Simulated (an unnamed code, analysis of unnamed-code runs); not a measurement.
# Li2O (Fm-3m):V_O (F centre), thermodynamic levels from a 108-atom cell

Wanted: the transition levels of a vacancy in Li2O (Fm-3m), from a cell of 108 host atoms with 1 O taken out.

Method: place-levels on LDA runs: charge-transition levels and formation energies with image-charge correction and potential alignment at the atomic sites, in the unnamed code.

## (1) The starting structure

The cell holds 107 atoms: 72 Li and 35 O. Cell: a = 9.533 Å, b = 9.533 Å, c = 12.711 Å, α = 60.0°, β = 60.0°, γ = 60.0°. It derives from Li2O (space group Fm-3m). Nearest the centre at fractional (0.667, 0.333, 0.500): Li43 at 1.95 Å, Li89 at 1.95 Å, Li56 at 1.95 Å, Li40 at 1.95 Å, Li76 at 1.95 Å, Li92 at 1.95 Å, Li80 at 1.95 Å, Li52 at 1.95 Å.

Known beforehand: the electronic dielectric constant, 2.93, and the static one, 6.74, computed on the host (DFPT, PBEsol, on the LDA cell), and a cell off the functional's own equilibrium shifts the ionic part.

The cell's shortest repeat is 9.5 Å.

## (2) What was run first

A transition level is the Fermi level at which two charge states cost the same, so each charge needs its own total energy, at its own relaxed structure.

Each atom starts 0.05 Å or so off its site in a random direction: a symmetric start keeps its symmetry, and would miss off-centre moves and Jahn–Teller distortions. Forces are taken at the zone centre alone. The cell holds 1 electron fewer than the neutral one, with a uniform background that keeps it neutral on the whole. The electron count is odd, so at least one spin is unpaired; this run locks the moment at 1 μB.

One state's input; the others differ in charge, spin, start and seed, and in occupations where the table says so.

qp1_M1.relax_smeared/input.yaml reads:

```yaml
crystal:
  lattice:
    - [0.0, 2.24695394, 2.24695394]
    - [2.24695394, 0.0, 2.24695394]
    - [2.24695394, 2.24695394, 0.0]
  atoms:
    - { symbol: Li, position: [0.75, 0.75, 0.75] }
    - { symbol: Li, position: [0.25, 0.25, 0.25] }
    - { symbol: O, position: [0.0, 0.0, 0.0] }
  supercell: [3, 3, 4]
  defects: [{ vacancy: 92 }]
total_charge: 1
basis:
  ecutwfc: 420
  xc_grid: 2
hamiltonian:
  xc: lda
kpoints:
  mp_grid: { grid: [1, 1, 1] }
magnetization:
  spin_polarized: true
  initial_magnetization: 1
  spin_locking: { lock_magnetization: hard }
scf:
  occupations: { method: fermi_dirac, width: 0.01 }
  max_iter: 80
output:
  forces: true
  charged_corrections: { epsilon: 2.93, static_epsilon: 6.74 }
relax:
  f_tol: 0.01
  max_steps: 80
  random_displacement: { amplitude: 0.05, seed: 7 }
checkpoint:
  write: "../qp1_M1.relax_smeared.run"
  compress: false
  write_wavefunctions: true
  write_every: 100000
```

The run is started by

```console
$ dft run input.yaml --threads 4 --pin off --max-ram 7536MiB --backend cpu --events-out ev --progress --plain --runs-dir out
```

The run of this state that the levels use, under LDA:

qp1_M1.point/input.yaml reads:

```yaml
crystal:
  checkpoint: "../qp1_M1.relax_smeared.run"
  host: checkpoint
total_charge: 1
basis:
  ecutwfc: 420
  xc_grid: 2
hamiltonian:
  xc: lda
kpoints:
  mp_grid: { grid: [1, 1, 1] }
magnetization:
  spin_polarized: true
  initial_magnetization: 1
  spin_locking: { lock_magnetization: hard }
scf:
  occupations: { method: fermi_dirac, width: 0.01 }
  max_iter: 80
output:
  forces: true
  eigenvalues: true
  charged_corrections:
    epsilon: 2.93
    static_epsilon: 6.74
    defect_position: [0.666667, 0.333333, 0.5]
  eigenstates: { localisation: true }
  populations: true
  efg: {}
  band_densities: [{ bands: [v1, v1] }, { bands: [c1, c1] }]
  write_density: true
  write_potential: true
  volumetric_format: npy
checkpoint:
  write: "../qp1_M1.point.run"
  compress: false
  write_wavefunctions: false
  write_every: 100000
```

Relaxations under LDA at the zone centre alone; times on 4 threads of Intel Xeon 6975P-C (Granite Rapids), shared host:

```
charge  moment (μB)  occupations    outcome  steps  largest displacement against the far atoms (Å)  time
    +1            1  fermi-dirac  converged      5                                            0.18  23 s
     0            0  fermi-dirac  converged      6                                            0.09  15 s
```

Single points under LDA at the zone centre alone; times on 4 threads of Intel Xeon 6975P-C (Granite Rapids), shared host:

```
charge  moment (μB)  occupations    outcome   time
    +1            1  fermi-dirac  converged   17 s
     0            0  fermi-dirac  converged  5.1 s
```

Distances (Å) from the ideal centre to the nearest atoms after relaxation with LDA:

```
charge  moment (μB)       1.       2.       3.       4.       5.       6.
     0            0  Li 2.02  Li 2.03  Li 2.03  Li 2.03  Li 2.03  Li 2.03
    +1            1  Li 2.12  Li 2.12  Li 2.12  Li 2.12  Li 2.12  Li 2.12
```

## (3) place-levels, LDA

A charged cell interacts with its images and the background, and its potential has another zero than the host's. place-levels removes the first by a point-charge model, screened by the static dielectric constant since the ions have relaxed around the charge, and the second by comparing potentials at atoms far from the defect.

The host is a run of the defect-free crystal in the same cutoffs, grids and k-points, so that basis and sampling errors cancel in part in the differences. Its band edges come from a run of the primitive cell that searches the zone for them. The host is run in a cell of 54 atoms on a matching mesh. Chemical potentials are energies per atom of O (O2 molecule), run with the same functional and cutoff.

levels.point.yaml reads:

```yaml
host:
  run: host.point.run
  levels_from: { run: edges.point.run }
states: [qp1_M1.point.run, q0.point.run]
geometry_from:
  qp1_M1.point.run: qp1_M1.relax_smeared.run
  q0.point.run: q0.relax_smeared.run
  host.point.run: host.relax.run
chemical_potentials:
  O:
    energy: -552.351713
    dataset: "<sha256 of the dataset>"
epsilon: 2.93
static_epsilon: 6.74
vertical:
  - { from: qp1_M1.point.run, to: qp1_M1.point_neutral.run }
```

The run is started by

```console
$ dft place-levels levels.point.yaml -- --threads 4 --pin off --max-ram 7536MiB
```

Numbers of over 12 decimals in the logs are rounded to 6 here.

The program printed:

```text
[... repeated set-up lines and file paths are left out, and long positions are rounded to six places ...]
(+1/0) 2.506 eV above the valence edge, 2.451 eV under the conduction edge
formation energy of charge +1: +4.676 eV with the Fermi level at the valence edge
formation energy of charge 0: +7.182 eV with the Fermi level at the valence edge
vertical +1 to 0: no energy, since no alignment is typed
  the change from vertical[0].from (qp1_M1.point.run) to vertical[0].to (qp1_M1.point_neutral.run): by its potential at epsilon 2.93 it stands at 0.666 0.334 0.500, with an rms radius of about 1.5 Å (0.8 0.8 0.9 Å across the planes of the cell's vectors); [...]
  edges by lda of host.levels_from (edges.point.run), its mesh sampled to repeats of 34.95 Å (the valence edge -0.012 eV and the conduction edge -0.888 eV from those of the host's own run), gap 4.957 eV; the host is sampled to repeats of 9.53 Å
  the defect's cells are sampled to repeats of 9.53 Å, like sampling
  charge +1: -34074.8088 eV with its correction of +0.219 eV, at epsilon 6.74, aligned at sites: -0.1055 eV, mean over 57 atomic sites at or beyond 4.77 Å from the defect at [0.6667, 0.3333, 0.5000], with +0.000000 for the charge's moments and without [...]
  charge 0: +0.000 eV for its dipole among its images, +0.000 omitted
  of states[0] (qp1_M1.point.run): its only k-point is the zone centre, where a defect's energies can be off by tenths of an eV or more: see "From the zone centre to a mesh" in the quickstart; [...]
  of states[1] (q0.point.run): its only k-point is the zone centre, where a defect's energies can be off by tenths of an eV or more: see "From the zone centre to a mesh" in the quickstart
  of vertical[0].from (qp1_M1.point.run): its only k-point is the zone centre, where a defect's energies can be off by tenths of an eV or more: see "From the zone centre to a mesh" in the quickstart; [...]
  of vertical[0].to (qp1_M1.point_neutral.run): its only k-point is the zone centre, where a defect's energies can be off by tenths of an eV or more: see "From the zone centre to a mesh" in the quickstart; [...]
```

Wall time 0.21 s (4 threads of Intel Xeon 6975P-C (Granite Rapids), shared host).

Levels between the charges placed, in eV above the valence top:

```
     gap (eV)  (+1/0)
LDA      4.96    2.51
```

Corrections by state:

```
charge  moment (μB)  image terms and alignment (eV)  band filling (eV)  ε used  over the lowest of its charge, as the program ranks them, band filling apart (eV)
    +1          1.0                           0.219                  -    6.74                                                                              0.000
     0          0.0                           0.000                  -       -                                                                              0.000
```

The charged structures listed were also run neutral, and place-levels reads from each pair, by the potential or the spins, how wide the charge is by which they differ; that can be the carrier of either run.

```
charge  rms radius (Å)  spread where it is widest against the cell (Å)  wide from (Å)  reading
    +1             1.5                                            0.83           1.35   narrow
```

The neutral runs of these pairs need not share the spin of the lowest neutral state, and very wide values only mean spread over the cell.

From the program's caveats on the states, each cut to its opening words:

- charge +1 (1 μB), 0: its only k-point is the zone centre, where a defect's energies can be off by tenths of an eV or more
- charge +1 (1 μB): its displacements don't fall off away from the defect: farther atoms stand 0.018 Å off the host's places

Chemical potentials of the elements' reference phases, run alike. Formation energy by charge state (elemental references; gap 4.96 eV):

```
charge  at valence top (eV)  at conduction bottom (eV)  correction included (eV)
    +1                 4.68                       9.63                      0.22
     0                 7.18                       7.18                      0.00
```

(Fermi level (eV), lowest formation energy (eV)): (0.00, 4.68), (0.45, 5.13), (0.90, 5.58), (1.35, 6.03), (1.80, 6.48), (2.25, 6.93), (2.71, 7.18), (3.16, 7.18), (3.61, 7.18), (4.06, 7.18), (4.51, 7.18), (4.96, 7.18)

## (4) What came out

```
gap of the host                                                             : 4.96 eV (LDA)
level (plus 1/0)                                                            : 2.51 eV above the valence top
lowest of the charges placed, just above the valence top (0.02 eV)          : +1
lowest of the charges placed, just below the conduction bottom (0.02 eV)    : 0
lowest formation energy at mid-gap of the charges run, elemental references : 7.15 eV
```

**Reading.** Of the charges placed (0 and +1), the lowest changes at 2.51 eV (+1/0) above the valence top, in a gap of 4.96 eV. Charges above +1 and below 0 were not placed, so these runs say nothing of levels that involve them. States placed: +1 at 1 μB; 0 at 0 μB. Other spin states or structures, where not listed, weren't placed. Keep in mind: sampling at the zone centre alone can move energies of charged and open-shell states by tenths of an eV or more in cells of this size; LDA makes the gap too small and tends to spread out bound carriers; where a gas molecule sets a chemical potential or the host's formation energy, its binding is uncorrected.

[Logs are printed without paths, hosts, clocks, repeated set-up lines and the standing remarks that a program may print on its own settings, such as how far it seeks lower states.]

[Hosts, paths, dates, database ids (printed as entryN), source tags and the programs' standing remarks are cut or masked in the printed files.]

[Where a table of states has a column of steps, it counts the stored structures, which are thinned; the runs took as many ionic steps or more.]

[A defect's name tells the site on which it was built; relaxed atoms can leave that site.]

[For some hosts the program warned that the k-mesh of the response run may be too coarse for force constants and the static dielectric constant; such warnings are not shown here.]
